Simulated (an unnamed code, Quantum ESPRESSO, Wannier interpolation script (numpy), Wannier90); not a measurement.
# Turning the moments of CoO, part 2 of 2

Aim: see how the Hall vector of CoO follows the direction of the moments.

unnamed code; PBE, plane waves, spinors with spin–orbit coupling; Wannier interpolation.

So far. Step 5 (Self-consistent run, the unnamed code): The run ends ferromagnetic, in the typed pattern. Step 6 (The Wannier set): The run wrote the overlaps, projections and energies for the next step.

### 7. Interpolation on dense meshes

Level of this step: Wannier interpolation of PBE plane-wave DFT on spinors with spin-orbit coupling, norm-conserving fully relativistic potentials; rigid bands, intrinsic parts; majority spin along the axis (Wannier interpolation script (numpy)).

The script again builds its own model from the overlaps and sums it.

Input file berry.in:

```
seed = w
model = projections
fermi_energy = 14.13594
temperature = 200
threads = 2
electrons = 15
moments = 1.465 1.465 1.465  0.377 0.377 0.377
meshes = 24 24 24  54 54 54  84 84 84
reduce_mesh = true
outer_window = -6.23 27.99
frozen_window = -6.23 15.47
subspace_iterations = 15
spread_steps = 150
start = atomic
broadening = 0.2
plane = -0.5 -0.5 -0.0  1 0 0  0 1 0
plane_points = 61
node_window = 0.2
node_mesh = 14
tight_binding_limit = true
bands_file = bands.tsv
path = 0 0 0  0.5 0 0.5  0.625 0.25 0.625  0.375 0.375 0.75  0 0 0  0.5 0.5 0.5
check_window = 1.33
```

Started as:

```sh
$ python berry.py berry.in
```

Output:

```text
Wannier interpolation of Berry-phase quantities

 bands 34, functions 20, k-points 216 (6 6 6), neighbours 8
 states in the outer window: 20 to 25; frozen: 16 to 19
 subspace: Omega_I = 11.9941 A^2 after 15 iterations; least singular value of the projections 4.25e-01; spread descent 17 steps; share on the trial orbitals 0.9943
 total spread 14.0073 A^2
   n      centre (A)                     spread (A^2)
   1    0.0000    0.0000    0.0000     1.8515
   2    0.0000    0.0000    0.0000     1.9010
   3    0.0000    0.0000    0.0000     0.4199
   4    0.0000    0.0000    0.0000     0.4435
   5    0.0000    0.0000    0.0000     0.4868
   6    0.0000    0.0000    0.0000     0.5249
[...]
sums are averaged over 12 operations of the point group (6 with time reversal)
 Fermi level of the model for 15 electrons at 200 K: 14.1395 eV (+4 meV from the typed one)

 bands on the path within 1.33 eV of the Fermi level: miss against the run's own, r.m.s. 5.3 meV, largest 47 meV (713 levels)
 model ready after 7 s

 anomalous Hall conductivity at the Fermi level (S/cm)
   mesh            T = 0: yz          zx          xy    |  T: yz          zx          xy       seconds   points summed
   24   24   24       -436.4      -436.4      -436.4  |      -445.7      -445.7      -445.7       4.5     13824
   54   54   54       -454.1      -454.1      -454.1  |      -442.5      -442.5      -442.5       6.1     18360
   84   84   84       -358.6      -358.6      -358.6  |      -436.1      -436.1      -436.1      20.0     62208
 mesh 24 24 24: spin Hall z:xy x:yz y:zx    -125.4    -125.4    -125.4; orbital    -904.8    -904.8    -904.8; Nernst   1.306   1.306   1.306
 mesh 54 54 54: spin Hall z:xy x:yz y:zx    -125.6    -125.6    -125.6; orbital    -905.0    -905.0    -905.0; Nernst   1.361   1.361   1.361
 mesh 84 84 84: spin Hall z:xy x:yz y:zx    -125.4    -125.4    -125.4; orbital    -905.2    -905.2    -905.2; Nernst   1.321   1.321   1.321
 without the off-diagonal position elements, mesh 54 54 54, at T:      -444.7      -444.7      -444.7
 largest part removed by the averaging on the shifted mesh 24 24 24 (noise of model and mesh): ahc 9, shc 2, ohc 29

 at the Fermi level, T = 200 K: states below 15.000, density of states 3.312 /eV a cell
 anomalous Nernst conductivity yz zx xy (A/(m K)):     1.321     1.321     1.321
 plasma energies xx yy zz (eV):    2.207    2.207    2.207
 spin moment of the model (muB):    1.730    1.730    1.730
 orbital moment about the atoms (muB):   0.1208   0.1208   0.1208
 spin Hall conductivity ((hbar/e) S/cm); rows current, columns field
   x         0.0     -149.1      149.1
           142.5       -0.7     -125.4
          -142.5      125.4        0.7
   y         0.7     -142.5      125.4
           149.1        0.0     -149.1
          -125.4      142.5       -0.7
   z        -0.7     -125.4      142.5
           125.4        0.7     -142.5
          -149.1      149.1        0.0
 orbital (atom-centred) Hall conductivity ((hbar/e) S/cm); rows current, columns field
   x         0.0     -118.9      118.9
            56.2      -24.3     -905.2
           -56.2      905.2       24.3
   y        24.3      -56.2      905.2
           118.9        0.0     -118.9
          -905.2       56.2      -24.3
   z       -24.3     -905.2       56.2
           905.2       24.3      -56.2
          -118.9      118.9        0.0
[...]
curvature map on 61 x 61 points: largest |Omega| x y z (A^2)       67.9       67.9       49.8

 touching points of neighbouring bands within 0.2 eV: 27 found (5 s; the search isn't exhaustive)
    k (fractional)              lower band  E-EF (eV)  Chern number
   0.0171   0.0171   0.0171       17       0.055 line or unresolved
  -0.4241  -0.4241  -0.4241       13      -0.152 line or unresolved
  -0.4610   0.0222   0.0222       14      -0.045 line or unresolved
   0.0222  -0.4610   0.0222       14      -0.045 line or unresolved
   0.0222   0.0222  -0.4610       14      -0.045 line or unresolved
   0.4354  -0.4004  -0.4004       14      -0.178       +1
  -0.4004   0.4354  -0.4004       14      -0.178       +1
  -0.4004  -0.4004   0.4354       14      -0.178 line or unresolved
   0.4268   0.4268   0.4210       13      -0.152 line or unresolved
  -0.0222  -0.0222   0.4610       14      -0.045 line or unresolved
   0.4610  -0.0222  -0.0222       14      -0.045 line or unresolved
  -0.0222   0.4610  -0.0222       14      -0.045 line or unresolved
  -0.4412   0.0340   0.1130       14      -0.123 line or unresolved
   0.0340  -0.4412   0.1130       14      -0.123 line or unresolved
  -0.4411   0.1130   0.0340       14      -0.123 line or unresolved
   0.1130  -0.4411   0.0340       14      -0.123 line or unresolved
   0.1130   0.0340  -0.4412       14      -0.123 line or unresolved
   0.0340   0.1130  -0.4412       14      -0.123 line or unresolved
  -0.4811  -0.4811  -0.4341       13      -0.126       +1
  -0.4811  -0.4341  -0.4811       13      -0.126       +1
  -0.4341  -0.4811  -0.4811       13      -0.126       +1
  -0.4891  -0.2436  -0.2436       15      -0.006 line or unresolved
  -0.2436  -0.4891  -0.2436       15      -0.006 line or unresolved
  -0.2436  -0.2436  -0.4891       15      -0.006 line or unresolved
   0.4891   0.2436   0.2436       15      -0.006 line or unresolved
   0.2436   0.4891   0.2436       15      -0.006 line or unresolved
   0.2436   0.2436   0.4891       15      -0.006 line or unresolved

 done after 48 s
```

Wall time 49 s (2 threads of Arm Neoverse V2, shared host); peak memory 0.36 GiB; 86 s of CPU time.

The model follows the run's bands within 1.33 eV of the Fermi energy to 5.3 meV r.m.s. and 47 meV at worst, inside the 50 and 400 meV that were set as limits.

On the meshes from coarse to fine the Hall conductivity along the spin axis at 200 K reads -772, -766 and -755 S/cm. The last step changes it by about 1 %, so at the Fermi energy the sum has settled for this model.

T = 200 K, mesh [84, 84, 84]; the frozen window ends at +1.3 eV, and values beyond are untested. Anomalous Hall conductivity, yz = zx = xy against shift of the Fermi energy, zero at the neutral filling:

```tsv
shift of the Fermi energy (eV)	anomalous Hall conductivity, yz = zx = xy (S/cm)
-1.50	4.8
-1.40	2.8
-1.30	-1.3
-1.20	-13.3
-1.10	12.5
-1.00	54.4
-0.90	35.9
-0.80	4.5
-0.65	-0.3
-0.55	-3
-0.45	11.7
-0.35	51.5
-0.25	-11.5
-0.15	-220
-0.05	-261
0.00	-436
0.05	-532
0.15	-195
0.25	35.4
0.35	114
0.45	41.9
0.55	79.1
0.65	47.4
0.80	95.1
0.90	78.1
1.00	80.5
1.10	112
1.20	53
1.30	41.9
1.40	59.8
1.50	23.7
```

### 8. Side by side

```tsv
run	Hall conductivity along the spin axis (S/cm)	miss along the path near the Fermi energy, r.m.s. (eV)	Hall vector (S/cm)
spin along (0.00, 0.00, 1.00)	-945	0.00533	(0, 0, -945)
spin along (0.58, 0.58, 0.58)	-755	0.00535	(-436, -436, -436)
```

### 9. What came out

| Quantity | Value |
| --- | --- |
| Hall conductivity along the spin axis, spin along (0.00, 0.00, 1.00) | -945 S/cm |
| Hall conductivity along the spin axis, spin along (0.58, 0.58, 0.58) | -755 S/cm |

The part along the spin axis is -945 and -755 S/cm for the axes in turn, a spread of 20 % of the largest, against a last mesh step of up to 11 S/cm. The free energies of the axes agree within 0.05 meV a cell, too close to name an easy axis. Only the intrinsic part is computed; wherever there are carriers, scattering adds side-jump and skew parts of either sign. The typed magnetic state was kept; it was not shown to be the lowest, and a real sample may order otherwise. Without a Hubbard U, semilocal functionals describe the d shells of such compounds poorly.

[Logs and program files are shortened in this print: banners, set-up blocks, solver, clock and traceback lines can be left out without a mark of their own.]

[Logs are printed without paths, hosts, clocks, repeated set-up lines and the standing remarks that a program may print on its own settings, such as how far it seeks lower states.]

[Hosts, paths, dates, database ids (printed as entryN), source tags and the programs' standing remarks are cut or masked in the printed files.]

[Where a cell is said to come from a database of computed structures, the database is the Materials Project.]

[Lattice constants of own cells that a recipe calls measured were typed without a cited source.]

[This study's Quantum ESPRESSO runs used version 7.5.]
